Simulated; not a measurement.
# ZrSe2 (P-3m1): the HSE06 gap against the k mesh of the hybrid

Wanted: the cheapest k mesh of the hybrid that holds the HSE06 gap of ZrSe2 (P-3m1).

Program: the unnamed code. Level of theory: DFT, HSE06, plane waves, PAW; PAW set soft_1. Results are calculated unless marked as measured.

### Step 1. The structure

Symmetry: P-3m1, No. 164, trigonal system. The conventional cell has a = 3.766 Å, b = 3.766 Å, c = 6.150 Å, α = 90.00°, β = 90.00°, γ = 120.00°. Nearest to Zr lie 6 Se at 2.69 Å. Nearest to Se lie 3 Zr at 2.69 Å. Farther neighbours and most contacts between anions are not listed.

Geometry: measured lattice cell, ions relaxed with PBE; the structure entry is the Materials Project's. The runs that relaxed it are not among those shown.

### Step 2. k mesh of the hybrid: 3×3×2

input.yaml reads:

```yaml
crystal:
  lattice:
    - [3.766, 0.0, 0.0]
    - [-1.883, 3.261452, 0.0]
    - [0.0, 0.0, 6.15]
  atoms:
    - { symbol: Zr, position: [0.0, 0.0, 0.0] }
    - { symbol: Se, position: [0.6666666667, 0.3333333333, 0.7419461872] }
    - { symbol: Se, position: [0.3333333333, 0.6666666667, 0.2580538128] }
kpoints:
  mp_grid: { grid: [3, 3, 2] }
  band_path:
    path:
      - [0.0, 0.0, 0.0]
      - [0.49999998, 3.0e-08, 0.0]
      - [0.33333332, 0.33333337, 0.0]
      - [0.0, 0.0, 0.5]
      - [0.49999998, 3.0e-08, 0.5]
      - [0.33333332, 0.33333337, 0.5]
    npoints: 1
hamiltonian:
  xc: hse06
  pseudopotentials: { kind: paw, paw: { folder: soft_1 } }
scf:
  occupations: { method: fixed }
  n_extra_bands: 5
output:
  eigenvalues: true
  write_density: true
  write_potential: true
  elf: true
  volumetric_format: npy
```

The run is started by

```
dft run input.yaml --threads 3 --pin off --max-ram 92160MiB --backend cuda --events-out ev --progress --plain --runs-dir out --devices 1 --max-vram 13GiB
```

Numbers of over 12 decimals in the logs are rounded to 6 here.

What it wrote:

```text
scf.n_extra_bands = 5 over 22 filled bands (N_el = 44.0): the run solves 27 bands
exact exchange: scf.exx.singularity resolves to wigner_seitz, which cuts the screened interaction at the faces of the exchange supercell's Wigner-Seitz cell, so that each pair interacts once, at the shortest of its separations (the periodic images that this leaves out come, for a point-like exchange hole, to about 0.002 eV on a filled level). The cut falls within the interaction's reach, and what an exchange supercel [...]
GPUs: using 1 of 1 available (devices: 1).
Engine: dft, x86_64-unknown-linux-gnu
Pseudopotentials: kind: paw
Pseudopotential: Zr, paw, valence charge 12, recommended cutoff 420 eV (normal), soft_1/Zr.paw
Pseudopotential: Se, paw, valence charge 16, recommended cutoff 420 eV (normal), soft_1/Se.paw
Functional definition: HSE06
  parameter a = 0.25
  parameter omega = 0.11/bohr
  exchange = pbe_x - a*pbe_x_sr(omega) + a*exact_x_sr(omega)
  correlation = pbe_c
davidson cushion auto → on  (no smearing: the cushion is to keep the highest requested band from converging to the state above it; pin scf.eigensolver.cushion to override)
device memory: the entry about to start is reckoned to put 1.1 GiB on a device that reports 48.8 GiB free (of which the cap on the GPU budget leaves the run 13.0 GiB)
GPU FFT provider: cuFFT
GPU libraries: cuBLAS 13.8.2, cuFFT 12.4.0, cuSOLVER 12.3.4
Crystal: 3 atoms, lattice volume = 75.538 Å³
Basis set: ecut = 420 eV, 1473 PW (Γ)
Bands: 27, of which v1, the nominal top of the filled ones, is band 22 counted from 1 (21 counted from 0)
Symmetry: 12 space group operations
Space group: P-3m1 (ITA 164), of the structure as read, at distance tolerance 4.2e-5 Å
k-points: 6 of 18
Non-local potential: Zr, projectors of the file, l = 0: 3, l = 1: 2, l = 2: 2, l = 3: 1
Non-local potential: Se, projectors of the file, l = 0: 2, l = 1: 2, l = 2: 3, l = 3: 1
PAW form: soft (Blöchl's): semilocal exchange-correlation on the pseudo side does not see the compensation charge
PAW frozen core: Zr, regenerated for the run's functional, and the local potential with it (the file was generated under x = pbe(κ = 0.804, μ = 0.219515), c = pbe(β = 0.066725))
PAW frozen core: Se, regenerated for the run's functional, and the local potential with it (the file was generated under x = pbe(κ = 0.804, μ = 0.219515), c = pbe(β = 0.066725))
PAW one-centre angular grid: Zr, 590 points (default); XC on 64 Gauss nodes
PAW one-centre angular grid: Se, 590 points (default); XC on 64 Gauss nodes
Initial density: superposition of atomic densities (chi_scale 0.1, normalization cell, long waves kept (reshape's long-wave potential 0.07 eV rms))
Initial wavefunctions: pseudopotential atomic-orbital guess
GPU buffer pool allocated for 32805 grid points (all kernels)
GPU transforms: local potential and band sums: pruned to the plane-wave sphere, on 25×25×45
Functional: x = pbe(κ = 0.804, μ = 0.219515), c = pbe(β = 0.066725), warm-up for x = pbe(κ = 0.804, μ = 0.219515) + 0.25 (exact − pbe) at short range (hse, ω = 0.207870 Å⁻¹), c = pbe(β = 0.066725); HSE06 as pw.x's `hse` composes it (authors' and Libxc's form: `xc: wpbeh`)
SCF iter   1: F=—  HF=-15128.772478 eV  |F-HF|=—  |Δ(HF+E_count)|=         —  Δρ=8.92e-2  dr2=2.41e1  ethr=1.00e-1  ⟨swp⟩=3.8  Hψ=429  notcnv=0
preconditioner: auto → none  [insulator: Δε(μ)=0.001 eV  Ē_g=6.940 eV  n_scr=22 (ndim 8)  ℏωp=17.1 eV  f_vac=0.019]
SCF iter   2: F=—  HF=-15137.371034 eV  |F-HF|=—  |Δ(HF+E_count)|=    8.60e0  Δρ=1.15e-1  dr2=4.38e1  ethr=5.48e-2  ⟨swp⟩=5.0  Hψ=459  notcnv=0  defer=1
SCF iter   3: F=—  HF=-15127.882826 eV  |F-HF|=—  |Δ(HF+E_count)|=    9.49e0  Δρ=6.07e-2  dr2=9.40e0  ethr=5.48e-2  ⟨swp⟩=3.2  Hψ=396  notcnv=0
iter 4 solved again at ethr=9.87e-4 eV; its pass at ethr=2.14e-2 eV (dr2=4.34e-1 eV) is discarded
[...]
SCF iter   3: F=—  HF=-15131.448500 eV  |F-HF|=—  |Δ(HF+E_count)|=   1.29e-2  Δρ=1.02e-3  dr2=5.54e-4  ethr=1.13e-8  ⟨swp⟩=5.5  Hψ=824  notcnv=0
SCF iter   4: F=—  HF=-15131.448358 eV  |F-HF|=—  |Δ(HF+E_count)|=   1.42e-4  Δρ=2.46e-4  dr2=5.89e-5  ethr=1.13e-8  ⟨swp⟩=4.0  Hψ=656  notcnv=0
SCF iter   5: F=—  HF=-15131.448684 eV  |F-HF|=—  |Δ(HF+E_count)|=   3.26e-4  Δρ=1.18e-4  dr2=2.51e-5  ethr=1.13e-8  ⟨swp⟩=5.0  Hψ=640  notcnv=0
SCF iter   6: F=-15131.448676 eV  HF=-15131.448678 eV  |F-HF|=2.18e-6  |Δ(HF+E_count)|=   5.83e-6  Δρ=3.97e-5  dr2=3.90e-6  ethr=1.13e-8  ⟨swp⟩=3.8  Hψ=461  notcnv=0
SCF 2 stopped early in 6 iterations: F = -15131.448676 eV  dr2 = 3.90e-6
hybrid outer 1: dexx = +1.593e-2 eV, tail = 1.39e-4 eV
GPU FFT provider: cuFFT
GPU libraries: cuBLAS 13.8.2, cuFFT 12.4.0, cuSOLVER 12.3.4
GPU buffer pool allocated for 32805 grid points (all kernels)
GPU transforms: local potential and band sums: pruned to the plane-wave sphere, on 25×25×45
Exchange kernel: α = 0.2500, screened, ω = 0.2079 Å⁻¹, Wigner–Seitz truncation, v(0) = 953.4418 eV·Å³, q-mesh 3×3×2, nearest image of the exchange supercell L = 11.30 Å, pair-density grid 18×18×27, without the augmentation charges, whose exchange is taken in its separable form by FFT convolution over the k-point mesh (sized by the pseudopotential files, 24×24×45 at the most), smooth part of the exact exchange by density-matrix convolution in up to 722.9 MiB of GPU memory as planned if the GPU has room (build and FFT work areas not counted)
Frozen-core exchange: fock
SCF iter   1: F=—  HF=-15131.448961 eV  |F-HF|=—  |Δ(HF+E_count)|=         —  Δρ=5.16e-5  dr2=1.26e-6  ethr=1.57e-6  ⟨swp⟩=2.0  Hψ=360  notcnv=0
preconditioner: auto → none  [insulator: Δε(μ)=1.110 eV  Ē_g=9.184 eV  n_scr=22 (ndim 8)  ℏωp=17.1 eV  f_vac=0.049]
SCF iter   2: F=—  HF=-15131.448962 eV  |F-HF|=—  |Δ(HF+E_count)|=   1.63e-6  Δρ=2.88e-5  dr2=6.99e-7  ethr=2.53e-9  ⟨swp⟩=4.0  Hψ=632  notcnv=0
iter 3 solved again at ethr=8.17e-11 eV; its pass at ethr=1.26e-9 eV (dr2=3.59e-8 eV) is discarded
SCF iter   3: F=—  HF=-15131.448962 eV  |F-HF|=—  |Δ(HF+E_count)|=   1.73e-7  Δρ=1.16e-5  dr2=1.77e-7  ethr=8.17e-11  ⟨swp⟩=3.0  Hψ=791  notcnv=0
SCF iter   4: F=—  HF=-15131.448963 eV  |F-HF|=—  |Δ(HF+E_count)|=   9.53e-7  Δρ=9.18e-6  dr2=1.56e-7  ethr=8.17e-11  ⟨swp⟩=4.3  Hψ=593  notcnv=0
SCF iter   5: F=-15131.448963 eV  HF=-15131.448963 eV  |F-HF|=6.47e-9  |Δ(HF+E_count)|=   3.39e-8  Δρ=2.12e-6  dr2=4.01e-9  ethr=8.17e-11  ⟨swp⟩=3.7  Hψ=437  notcnv=0
SCF 3 converged in 5 iterations: F = -15131.448963 eV  dr2 = 4.01e-9
hybrid outer 2: dexx = +1.225e-6 eV, tail = 6.79e-8 eV, Δε = 2.87e-3 eV (about 1.33e-4 eV left of the loop's levels)
device memory: the entry about to start is reckoned to put 0.4 GiB on a device that reports 43.8 GiB free (of which the cap on the GPU budget leaves the run 13.0 GiB)
NSCF: frozen V_eff on 6 k-points
hybrid SCF converged: 2 outer / 11 inner (+11 warm-up), last move |dexx| = 1.22e-6 eV, tail = 6.79e-8 eV
Stability not checked: this state was not tested for a lower state beside it, because the functional holds exact exchange (a hybrid, or Hartree-Fock), whose exchange loop this test does not read (fock_operator; see scf.lower_state_search)
Free energy (F): -15131.448963 eV
Frozen-core exchange: fock
Harris-Foulkes:  -15131.448963 eV  (|F-HF|=6.47e-9)
Internal energy: -15131.448963 eV  (E = F + TS)
E sigma→0 (E₀):  -15131.448963 eV
Fermi energy:    8.460081 eV
--- Per-component energies (eV) ---
  E_band       = -1014.308532
  E_kinetic    = 536.096888
  E_local      = -6177.599044  (includes V_loc(G=0)·N_el)
  E_nonlocal   = -640.374761
  E_hartree    = 3109.357519
  E_xc         = -263.070021
  E_vxc        = -292.230907  (∫ρ·V_xc dr)
  E_exx        = -168.130848  (= α·E_x^exact, valence–valence)
  E_paw        = -7119.250123  (= ΣΔE_a)
  E_vpaw       = -322.654069  (= ΣTr[D̂ρ^β])
  E_aug_tail   = -0.000798  (compensation charges beyond the density's cutoff)
  E_ewald      = -4405.941730
  E_core_change = -2.536046  (= ΣΔE_core)
  E_smearing   = -0.000000  (= −TS)
  E_closure    = -0.000000  (closes the sum)
  Σ components = -15131.448963   (vs F -15131.448963, Δ=0.00e0)
--- Band table (eV; the first three rows and the last of 6) ---
  k-point 0: bands = [... 18 lower, 5.4270, 8.3717, 8.3717, 8.4601, 10.2000, 10.2000, 10.6038, 13.3610, ... 1 higher]
  k-point 1: bands = [... 18 lower, 5.4925, 5.9925, 8.1514, 8.1514, 10.1660, 10.1660, 11.0960, 13.8617, ... 1 higher]
  k-point 2: bands = [... 18 lower, 4.9719, 5.6840, 6.9054, 6.9686, 9.6699, 11.5978, 11.8868, 13.8903, ... 1 higher]
  k-point 5: bands = [... 18 lower, 4.6741, 5.6059, 6.1102, 6.1102, 11.0401, 11.3598, 11.3598, 14.1580, ... 1 higher]
```

Wall time 14 s (1 × NVIDIA H100 80GB HBM3 (shared by 6 runs) with 3 threads of AMD EPYC 7R13 (Zen 3), shared host); peak memory 1.1 GiB.

Numbers from this step:

```yaml
gap: 0.8049 eV
valence_top_at: Γ
conduction_bottom_at: L
least_direct_gap: 1.740 eV
exact_exchange_fraction: 0.25
```

The gap is indirect, with the least direct gap 0.93 eV higher.

### Step 3. k mesh of the hybrid: 6×6×2

input.yaml, as its differences from that of step 2:

```diff
@@ -10,3 +10,3 @@
 kpoints:
-  mp_grid: { grid: [3, 3, 2] }
+  mp_grid: { grid: [6, 6, 2] }
   band_path:
@@ -28,5 +28 @@
   eigenvalues: true
-  write_density: true
-  write_potential: true
-  elf: true
-  volumetric_format: npy
```

What it wrote:

```text
[...]
GPUs: using 1 of 1 available (devices: 1).
[...]
GPU FFT provider: cuFFT
GPU libraries: cuBLAS 13.8.2, cuFFT 12.4.0, cuSOLVER 12.3.4
Crystal: 3 atoms, lattice volume = 75.538 Å³
Basis set: ecut = 420 eV, 1473 PW (Γ)
Bands: 27, of which v1, the nominal top of the filled ones, is band 22 counted from 1 (21 counted from 0)
[... 1 set-up line as in the run before ...]
[...]
k-points: 14 of 72
[...]
Fermi energy:    8.411422 eV
[...]
--- Band table (eV; the first three rows and the last of 14) ---
  k-point 0: bands = [... 18 lower, 5.4462, 8.3786, 8.3786, 8.4114, 10.1889, 10.1889, 10.6285, 13.3781, ... 1 higher]
  k-point 1: bands = [... 18 lower, 5.5125, 5.9494, 8.1568, 8.1568, 10.1546, 10.1546, 11.0991, 13.8821, ... 1 higher]
  k-point 2: bands = [... 18 lower, 5.5745, 6.5403, 7.6288, 8.1476, 10.0991, 10.9578, 11.0862, 13.0784, ... 1 higher]
  k-point 13: bands = [... 18 lower, 4.6416, 5.5723, 6.0903, 6.0903, 11.0947, 11.3742, 11.3742, 14.1842, ... 1 higher]
[key lines of the parts left out:]
Free energy (F): -15131.667835 eV
```

Elapsed: 16 s, on 1 × NVIDIA H100 80GB HBM3 (shared by 6 runs) with 3 threads; peak memory 1.3 GiB.

This step gave:

```
gap                  : 0.8483 eV
valence top at       : Γ
conduction bottom at : L
least direct gap     : 1.777 eV
```

The gap is 0.848 eV, +0.043 eV from the run before at this level.

### Step 4. k mesh of the hybrid: 6×6×4

input.yaml, as its differences from that of step 3:

```diff
@@ -10,3 +10,3 @@
 kpoints:
-  mp_grid: { grid: [6, 6, 2] }
+  mp_grid: { grid: [6, 6, 4] }
   band_path:
```

What it wrote:

```text
[...]
GPUs: using 1 of 1 available (devices: 1).
[...]
GPU FFT provider: cuFFT
GPU libraries: cuBLAS 13.8.2, cuFFT 12.4.0, cuSOLVER 12.3.4
Crystal: 3 atoms, lattice volume = 75.538 Å³
Basis set: ecut = 420 eV, 1473 PW (Γ)
Bands: 27, of which v1, the nominal top of the filled ones, is band 22 counted from 1 (21 counted from 0)
[... 1 set-up line as in the run before ...]
[...]
k-points: 24 of 144
[...]
Fermi energy:    8.414684 eV
[...]
--- Band table (eV; the first three rows and the last of 24) ---
  k-point 0: bands = [... 18 lower, 5.4455, 8.3763, 8.3763, 8.4147, 10.1919, 10.1919, 10.6196, 13.3792, ... 1 higher]
  k-point 1: bands = [... 18 lower, 5.4782, 7.2462, 8.2640, 8.2640, 10.1750, 10.1750, 10.9649, 13.6214, ... 1 higher]
  k-point 2: bands = [... 18 lower, 5.5126, 5.9439, 8.1550, 8.1550, 10.1573, 10.1573, 11.1018, 13.8817, ... 1 higher]
  k-point 23: bands = [... 18 lower, 4.6405, 5.5718, 6.0906, 6.0906, 11.0954, 11.3735, 11.3735, 14.1854, ... 1 higher]
[key lines of the parts left out:]
Free energy (F): -15131.676003 eV
```

Elapsed: 20 s, on 1 × NVIDIA H100 80GB HBM3 (shared by 6 runs) with 3 threads; peak memory 1.4 GiB.

This step gave:

```yaml
gap: 0.8447 eV
valence_top_at: Γ
conduction_bottom_at: L
least_direct_gap: 1.777 eV
```

The gap is 0.845 eV, −0.004 eV from the run before at this level.

### Step 5. The series

Differences are against the last row; a negative gap means that bands overlap, and a run with a band path holds that path's time. Times are wall times on 1 × NVIDIA H100 80GB HBM3 (shared by 6 runs) with 3 threads of AMD EPYC 7R13 (Zen 3), shared host, good to a factor of about two.

```
k mesh of the hybrid  gap (eV)  direct gap (eV)  gap error (eV)  energy error (meV/atom)  irreducible k  time
               3×3×2     0.805            1.740          −0.040                    +75.7              6  14 s
               6×6×2     0.848            1.777          +0.004                     +2.7             14  16 s
               6×6×4     0.845            1.777          +0.000                     +0.0             24  20 s
```

### Step 6. Results

| Item | Value |
| --- | --- |
| 3×3×2 | 0.805 eV |
| 6×6×2 | 0.848 eV |
| 6×6×4 | 0.845 eV |

The gap holds to 0.02 eV from 6×6×2 on. At 3×3×2 the gap is off by −0.040 eV and the energy by +76 meV/atom. The gap is read over the mesh and added points near the edges, so meshes differ mainly through the density and, for a hybrid, the exchange operator.

[Paths, hosts, dates, memory and timing lines, banners, echoed tables and standing remarks are left out of the program output.]

[Logs are printed without paths, hosts, clocks, repeated set-up lines and the standing remarks that a program may print on its own settings, such as how far it seeks lower states.]

[Runs of the session that timed out or met a known fault of the program may be left out.]

[Cells called generated may have been cut or substituted from an entry of the Crystallography Open Database or the Materials Project.]

[Hosts, paths, dates, database ids (printed as entryN), source tags and the programs' standing remarks are cut or masked in the printed files.]
